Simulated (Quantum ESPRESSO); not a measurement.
## CrTe: which magnetic order is lowest

Wanted: the moments of CrTe and the energy of each order that was tried.

Program: Quantum ESPRESSO 7.5. Level of theory: LDA; plane waves with GBRV 1.5 LDA potentials, no spin-orbit coupling. Results are calculated unless marked as measured.

## Step 1: The structure

Symmetry: P6_3/mmc, No. 194, hexagonal system. The conventional cell has a = 3.981 Å, b = 3.981 Å, c = 6.211 Å, α = 90.00°, β = 90.00°, γ = 120.00°. Nearest to Cr lie 6 Te at 2.77 Å and 2 Cr at 3.11 Å. Nearest to Te lie 6 Cr at 2.77 Å. Farther neighbours and most contacts between anions are not listed.

The cell comes from the Crystallography Open Database.

## Step 2: Start 1: ferro ++

The signs are those of the starting moments on the seeded atoms, the atoms that are given a moment.

Contents of pw.in:

```
&CONTROL
  calculation = 'scf'
  prefix = 'pwscf'
  outdir = './tmp'
  pseudo_dir = './pseudo'
  disk_io = 'nowf'
/
&SYSTEM
  ibrav = 0
  nat = 4
  ntyp = 2
  ecutwfc = 40
  ecutrho = 280
  nbnd = 31
  occupations = 'smearing'
  smearing = 'fd'
  degauss = 0.00367493
  nspin = 2
  starting_magnetization(1) = 0.2143
  starting_magnetization(2) = 0
/
&ELECTRONS
  conv_thr = 8d-09
  electron_maxstep = 150
  mixing_beta = 0.3
/
ATOMIC_SPECIES
Cr     51.9961 cr_lda_v1.5.uspp.F.UPF
Te    127.6000 te_lda_v1.uspp.F.UPF
CELL_PARAMETERS angstrom
   3.9810000000    0.0000000000    0.0000000000
  -1.9905000000    3.4476471325    0.0000000000
   0.0000000000    0.0000000000    6.2110000000
ATOMIC_POSITIONS crystal
Cr      0.0000000000    0.0000000000    0.0000000000
Cr      0.0000000000    0.0000000000    0.5000000000
Te      0.3333333333    0.6666666667    0.2500000000
Te      0.6666666667    0.3333333333    0.7500000000
K_POINTS automatic
6 6 6 0 0 0
```

The run is started by

```
> OMP_NUM_THREADS=1 mpirun -n 4 pw.x -nk 4 -in pw.in > pw.out
```

The program printed:

```text
Program PWSCF v.7.5 starts

     Message from routine setup:
     using ibrav=0 with symmetry is DISCOURAGED, use correct ibrav instead

     K-points division:     npool     =       4
     Subspace diagonalization in iterative solution of the eigenvalue problem:

     G-vector sticks info
     --------------------
     sticks:   dense  smooth     PW     G-vecs:    dense   smooth      PW
     Sum        1099     637    187                45405    19643    3283

     Using Slab Decomposition

     bravais-lattice index     =            0
     lattice parameter (alat)  =       7.5230  a.u.
     unit-cell volume          =     575.2718 (a.u.)^3
     number of atoms/cell      =            4
     number of atomic types    =            2
     number of electrons       =        40.00
     number of Kohn-Sham states=           31
     kinetic-energy cutoff     =      40.0000  Ry
     charge density cutoff     =     280.0000  Ry
     scf convergence threshold =      8.0E-09
     mixing beta               =       0.3000
     number of iterations used =            8  plain     mixing
     Exchange-correlation= SLA  PZ   NOGX NOGC
                           (   1   1   0   0   0   0   0)

     celldm(1)=   7.523000  celldm(2)=   0.000000  celldm(3)=   0.000000
     celldm(4)=   0.000000  celldm(5)=   0.000000  celldm(6)=   0.000000

     crystal axes: (cart. coord. in units of alat)
               a(1) = (   1.000000   0.000000   0.000000 )
               a(2) = (  -0.500000   0.866025   0.000000 )
               a(3) = (   0.000000   0.000000   1.560161 )

     reciprocal axes: (cart. coord. in units 2 pi/alat)
               b(1) = (  1.000000  0.577350 -0.000000 )
               b(2) = (  0.000000  1.154701  0.000000 )
               b(3) = (  0.000000 -0.000000  0.640960 )

     PseudoPot. # 1 for Cr read from file:
     cr_lda_v1.5.uspp.F.UPF
     Pseudo is Ultrasoft + core correction, Zval = 14.0
     Generated by new atomic code, or converted to UPF format
     Using radial grid of  857 points,  6 beta functions with:
                l(1) =   0
                l(2) =   0
                l(3) =   1
                l(4) =   1
                l(5) =   2
                l(6) =   2
     Q(r) pseudized with  8 coefficients,  rinner =    0.950   0.950   0.950
                                                       0.950   0.950

     PseudoPot. # 2 for Te read from file:
     te_lda_v1.uspp.F.UPF
     Pseudo is Ultrasoft + core correction, Zval =  6.0
     Generated by new atomic code, or converted to UPF format
     Using radial grid of  891 points,  5 beta functions with:
                l(1) =   0
                l(2) =   0
                l(3) =   1
                l(4) =   1
                l(5) =   2
     Q(r) pseudized with  6 coefficients,  rinner =    1.800   1.800   1.800
                                                       1.800   1.800

     atomic species   valence    mass     pseudopotential
     Cr               14.00    51.99610     Cr( 1.00)
     Te                6.00   127.60000     Te( 1.00)

     Starting magnetic structure
     atomic species   magnetization
     Cr              0.214
     Te              0.000

     24 Sym. Ops., with inversion, found (12 have fractional translation)

   Cartesian axes

     site n.     atom                  positions (alat units)
         1        Cr     tau(   1) = (   0.0000000   0.0000000   0.0000000  )
         2        Cr     tau(   2) = (   0.0000000   0.0000000   0.7800804  )
         3        Te     tau(   3) = (  -0.0000000   0.5773503   0.3900402  )
         4        Te     tau(   4) = (   0.5000000   0.2886751   1.1701206  )

     number of k points=    28  Fermi-Dirac smearing, width (Ry)=  0.0037
                       cart. coord. in units 2pi/alat
        k(    1) = (   0.0000000   0.0000000   0.0000000), wk =   0.0046296
        k(    2) = (   0.0000000   0.0000000   0.1068266), wk =   0.0092593
        k(    3) = (   0.0000000   0.0000000   0.2136532), wk =   0.0092593
        k(    4) = (   0.0000000   0.0000000  -0.3204798), wk =   0.0046296
        k(    5) = (   0.0000000   0.1924501   0.0000000), wk =   0.0277778
        [... 23 further k-points ...]

     Dense  grid:    45405 G-vectors     FFT dimensions: (  45,  45,  64)

     Smooth grid:    19643 G-vectors     FFT dimensions: (  32,  32,  48)

     Check: negative core charge=   -0.000002
     Generating pointlists ...
     new r_m :   0.2874 (alat units)  2.1622 (a.u.) for type    1
     new r_m :   0.2874 (alat units)  2.1622 (a.u.) for type    2

     Initial potential from superposition of free atoms

     starting charge      37.9996, renormalised to      40.0000

     negative rho (up, down):  1.331E-03 8.575E-04
     Starting wfcs are   28 randomized atomic wfcs +    3 random wfcs

     Self-consistent Calculation

     iteration #  1     ecut=    40.00 Ry     beta= 0.30
     Davidson diagonalization with overlap
     ethr =  1.00E-02,  avg # of iterations =  5.4

     negative rho (up, down):  1.041E-03 1.465E-03

     total energy              =    -403.35217238 Ry
     estimated scf accuracy    <       2.35741730 Ry

     total magnetization       =     4.82 Bohr mag/cell
     absolute magnetization    =     4.91 Bohr mag/cell

     iteration #  2     ecut=    40.00 Ry     beta= 0.30
     Davidson diagonalization with overlap
     ethr =  5.89E-03,  avg # of iterations =  2.6

     negative rho (up, down):  4.897E-04 1.613E-03

     total energy              =    -403.80451377 Ry
     estimated scf accuracy    <       1.27496842 Ry

     total magnetization       =     5.98 Bohr mag/cell
     absolute magnetization    =     6.45 Bohr mag/cell

     iteration #  3     ecut=    40.00 Ry     beta= 0.30
     Davidson diagonalization with overlap
     ethr =  3.19E-03,  avg # of iterations =  1.4

     negative rho (up, down):  0.000E+00 2.177E-03

     total energy              =    -403.98354475 Ry
     estimated scf accuracy    <       0.03858089 Ry

     total magnetization       =     6.15 Bohr mag/cell
     absolute magnetization    =     6.39 Bohr mag/cell

     [... further iterations left out ...]

     iteration #  9     ecut=    40.00 Ry     beta= 0.30
     Davidson diagonalization with overlap
     ethr =  1.52E-08,  avg # of iterations =  3.5

     negative rho (up, down):  0.000E+00 5.990E-03

     total energy              =    -403.99649027 Ry
     estimated scf accuracy    <       0.00000641 Ry

     total magnetization       =     6.86 Bohr mag/cell
     absolute magnetization    =     7.19 Bohr mag/cell

     iteration # 10     ecut=    40.00 Ry     beta= 0.30
     Davidson diagonalization with overlap
     ethr =  1.52E-08,  avg # of iterations =  2.2

     negative rho (up, down):  0.000E+00 5.981E-03

     total energy              =    -403.99649377 Ry
     estimated scf accuracy    <       0.00000032 Ry

     total magnetization       =     6.87 Bohr mag/cell
     absolute magnetization    =     7.21 Bohr mag/cell

     iteration # 11     ecut=    40.00 Ry     beta= 0.30
     Davidson diagonalization with overlap
     ethr =  7.99E-10,  avg # of iterations =  2.6

     negative rho (up, down):  0.000E+00 5.996E-03

     total energy              =    -403.99649390 Ry
     estimated scf accuracy    <       0.00000007 Ry

     total magnetization       =     6.87 Bohr mag/cell
     absolute magnetization    =     7.20 Bohr mag/cell

     iteration # 12     ecut=    40.00 Ry     beta= 0.30
     Davidson diagonalization with overlap
     ethr =  1.67E-10,  avg # of iterations =  2.3

     negative rho (up, down):  0.000E+00 5.996E-03

     Magnetic moment per site  (integrated on atomic sphere of radius R)
     atom   1 (R=0.287)  charge= 12.6300  magn=  3.2019
     atom   2 (R=0.287)  charge= 12.6300  magn=  3.2019
     atom   3 (R=0.287)  charge=  3.4254  magn= -0.0628
     atom   4 (R=0.287)  charge=  3.4254  magn= -0.0628

     End of self-consistent calculation

     [... lines left out ...]
     the Fermi energy is    10.8298 ev

!    total energy              =    -403.99649398 Ry
     estimated scf accuracy    <          4.1E-09 Ry
     smearing contrib. (-TS)   =      -0.00183080 Ry
     internal energy E=F+TS    =    -403.99466318 Ry

     The total energy is F=E-TS. E is the sum of the following terms:
     one-electron contribution =    -221.31165904 Ry
     hartree contribution      =     125.81732001 Ry
     xc contribution           =     -73.64286189 Ry
     ewald contribution        =    -234.85746225 Ry

     total magnetization       =     6.87 Bohr mag/cell
     absolute magnetization    =     7.21 Bohr mag/cell

     convergence has been achieved in  12 iterations

=------------------------------------------------------------------------------=
   JOB DONE.
=------------------------------------------------------------------------------=
```

Run time: 21 s. Hardware: 4 MPI ranks of Arm Neoverse V1, shared host; peak memory 0.49 GiB; 82 s of CPU time.

Spin moment in the atom's sphere by atom:

```
atom  spin moment in the atom's sphere (μB)
 Cr1                                   3.20
 Cr2                                   3.20
 Te3                                  -0.06
 Te4                                  -0.06
```

Read from the output:

- smearing term TS: 0.02491 eV
- magnetization: 6.873 μB
- absolute magnetization: 7.207 μB
- final state: ferromagnetic

## Step 3: Run 2, typed as antiferro +−

pw.in: that of step 2 with these lines changed.

```diff
@@ -10,6 +10,6 @@
   nat = 4
-  ntyp = 2
+  ntyp = 3
   ecutwfc = 40
   ecutrho = 280
-  nbnd = 31
+  nbnd = 28
   occupations = 'smearing'
@@ -19,3 +19,4 @@
   starting_magnetization(1) = 0.2143
-  starting_magnetization(2) = 0
+  starting_magnetization(2) = -0.2143
+  starting_magnetization(3) = 0
 /
@@ -27,3 +28,4 @@
 ATOMIC_SPECIES
-Cr     51.9961 cr_lda_v1.5.uspp.F.UPF
+Cr1    51.9961 cr_lda_v1.5.uspp.F.UPF
+Cr2    51.9961 cr_lda_v1.5.uspp.F.UPF
 Te    127.6000 te_lda_v1.uspp.F.UPF
@@ -34,4 +36,4 @@
 ATOMIC_POSITIONS crystal
-Cr      0.0000000000    0.0000000000    0.0000000000
-Cr      0.0000000000    0.0000000000    0.5000000000
+Cr1     0.0000000000    0.0000000000    0.0000000000
+Cr2     0.0000000000    0.0000000000    0.5000000000
 Te      0.3333333333    0.6666666667    0.2500000000
```

The program printed:

```text
[banner, memory and clock lines left out]
Program PWSCF v.7.5 starts

     Message from routine setup:
     using ibrav=0 with symmetry is DISCOURAGED, use correct ibrav instead

     bravais-lattice index     =            0
     lattice parameter (alat)  =       7.5230  a.u.
     unit-cell volume          =     575.2718 (a.u.)^3
     number of atoms/cell      =            4
     number of atomic types    =            3
     number of electrons       =        40.00
     number of Kohn-Sham states=           28
     kinetic-energy cutoff     =      40.0000  Ry
     charge density cutoff     =     280.0000  Ry
     scf convergence threshold =      8.0E-09
     mixing beta               =       0.3000
     number of iterations used =            8  plain     mixing
     Exchange-correlation= SLA  PZ   NOGX NOGC
                           (   1   1   0   0   0   0   0)

     celldm(1)=   7.523000  celldm(2)=   0.000000  celldm(3)=   0.000000
     celldm(4)=   0.000000  celldm(5)=   0.000000  celldm(6)=   0.000000

     crystal axes: (cart. coord. in units of alat)
               a(1) = (   1.000000   0.000000   0.000000 )
               a(2) = (  -0.500000   0.866025   0.000000 )
               a(3) = (   0.000000   0.000000   1.560161 )

     reciprocal axes: (cart. coord. in units 2 pi/alat)
               b(1) = (  1.000000  0.577350 -0.000000 )
               b(2) = (  0.000000  1.154701  0.000000 )
               b(3) = (  0.000000 -0.000000  0.640960 )

     PseudoPot. # 1 for Cr read from file:
     cr_lda_v1.5.uspp.F.UPF
     Pseudo is Ultrasoft + core correction, Zval = 14.0

     PseudoPot. # 2 for Cr read from file:
     cr_lda_v1.5.uspp.F.UPF
     Pseudo is Ultrasoft + core correction, Zval = 14.0

     PseudoPot. # 3 for Te read from file:
     te_lda_v1.uspp.F.UPF
     Pseudo is Ultrasoft + core correction, Zval =  6.0

     atomic species   valence    mass     pseudopotential
     Cr1              14.00    51.99610     Cr( 1.00)
     Cr2              14.00    51.99610     Cr( 1.00)
     Te                6.00   127.60000     Te( 1.00)

     Starting magnetic structure
     atomic species   magnetization
     Cr1             0.214
     Cr2            -0.214
     Te              0.000

     12 Sym. Ops., with inversion, found

   Cartesian axes

     site n.     atom                  positions (alat units)
         1        Cr1    tau(   1) = (   0.0000000   0.0000000   0.0000000  )
         2        Cr2    tau(   2) = (   0.0000000   0.0000000   0.7800804  )
         3        Te     tau(   3) = (  -0.0000000   0.5773503   0.3900402  )
         4        Te     tau(   4) = (   0.5000000   0.2886751   1.1701206  )

     number of k points=    34  Fermi-Dirac smearing, width (Ry)=  0.0037
                       cart. coord. in units 2pi/alat
        k(    1) = (   0.0000000   0.0000000   0.0000000), wk =   0.0046296
        k(    2) = (   0.0000000   0.0000000   0.1068266), wk =   0.0092593
        k(    3) = (   0.0000000   0.0000000   0.2136532), wk =   0.0092593
        k(    4) = (   0.0000000   0.0000000  -0.3204798), wk =   0.0046296
        k(    5) = (   0.0000000   0.1924501   0.0000000), wk =   0.0277778
        [... 29 further k-points ...]

     Dense  grid:    45405 G-vectors     FFT dimensions: (  45,  45,  64)

     Smooth grid:    19643 G-vectors     FFT dimensions: (  32,  32,  48)

     Check: negative core charge=   -0.000002
     Generating pointlists ...
     new r_m :   0.2874 (alat units)  2.1622 (a.u.) for type    1
     new r_m :   0.2874 (alat units)  2.1622 (a.u.) for type    2
     new r_m :   0.2874 (alat units)  2.1622 (a.u.) for type    3

     Initial potential from superposition of free atoms

     starting charge      37.9996, renormalised to      40.0000

     negative rho (up, down):  1.094E-03 1.094E-03
     Starting wfcs are   28 randomized atomic wfcs

     Self-consistent Calculation

     iteration #  1     ecut=    40.00 Ry     beta= 0.30
     Davidson diagonalization with overlap
     ethr =  1.00E-02,  avg # of iterations =  4.0

     negative rho (up, down):  1.242E-03 1.242E-03

     total energy              =    -403.42394511 Ry
     estimated scf accuracy    <       2.18360564 Ry

     total magnetization       =    -0.00 Bohr mag/cell
     absolute magnetization    =     4.85 Bohr mag/cell

     iteration #  2     ecut=    40.00 Ry     beta= 0.30
     Davidson diagonalization with overlap
     ethr =  5.46E-03,  avg # of iterations =  2.5

     negative rho (up, down):  1.056E-03 1.057E-03

     total energy              =    -403.84869954 Ry
     estimated scf accuracy    <       0.91635594 Ry

     total magnetization       =    -0.00 Bohr mag/cell
     absolute magnetization    =     6.28 Bohr mag/cell

     [... further iterations left out ...]

     iteration # 13     ecut=    40.00 Ry     beta= 0.30
     Davidson diagonalization with overlap
     ethr =  2.49E-10,  avg # of iterations =  3.6

     negative rho (up, down):  2.664E-03 2.664E-03

     total energy              =    -403.99207696 Ry
     estimated scf accuracy    <       0.00000001 Ry

     total magnetization       =    -0.00 Bohr mag/cell
     absolute magnetization    =     6.74 Bohr mag/cell

     iteration # 14     ecut=    40.00 Ry     beta= 0.30
     Davidson diagonalization with overlap
     ethr =  2.67E-11,  avg # of iterations =  2.6

     negative rho (up, down):  2.664E-03 2.664E-03

     Magnetic moment per site  (integrated on atomic sphere of radius R)
     atom   1 (R=0.287)  charge= 12.6237  magn=  3.0474
     atom   2 (R=0.287)  charge= 12.6237  magn= -3.0475
     atom   3 (R=0.287)  charge=  3.4189  magn=  0.0000
     atom   4 (R=0.287)  charge=  3.4189  magn=  0.0000

     End of self-consistent calculation

     [... lines left out ...]
     the Fermi energy is    10.6276 ev

!    total energy              =    -403.99207696 Ry
     estimated scf accuracy    <          8.3E-10 Ry
     smearing contrib. (-TS)   =      -0.00261780 Ry
     internal energy E=F+TS    =    -403.98945917 Ry

     The total energy is F=E-TS. E is the sum of the following terms:
     one-electron contribution =    -221.17403586 Ry
     hartree contribution      =     125.62411299 Ry
     xc contribution           =     -73.58207405 Ry
     ewald contribution        =    -234.85746225 Ry

     total magnetization       =    -0.00 Bohr mag/cell
     absolute magnetization    =     6.74 Bohr mag/cell

     convergence has been achieved in  14 iterations
```

Run time: 26 s. Hardware: 4 MPI ranks; peak memory 0.51 GiB; 1.7 min of CPU time.

Spin moment in the atom's sphere by atom:

```csv
atom,spin moment in the atom's sphere (μB)
Cr1,3.05
Cr2,-3.05
Te3,0.00
Te4,0.00
```

Read from the output:

* smearing term TS: 0.03562 eV
* magnetization: 0 μB
* absolute magnetization: 6.743 μB
* final state: antiferromagnetic

(Continued in part 2 of 2.)

[Logs and program files are shortened in this print: banners, set-up blocks, solver, clock and traceback lines can be left out without a mark of their own.]

[Logs are printed without paths, hosts, clocks, repeated set-up lines and the standing remarks that a program may print on its own settings, such as how far it seeks lower states.]

[Hosts, paths, dates, database ids (printed as entryN), source tags and the programs' standing remarks are cut or masked in the printed files.]

[Where a cell is said to come from a database of computed structures, the database is the Materials Project.]
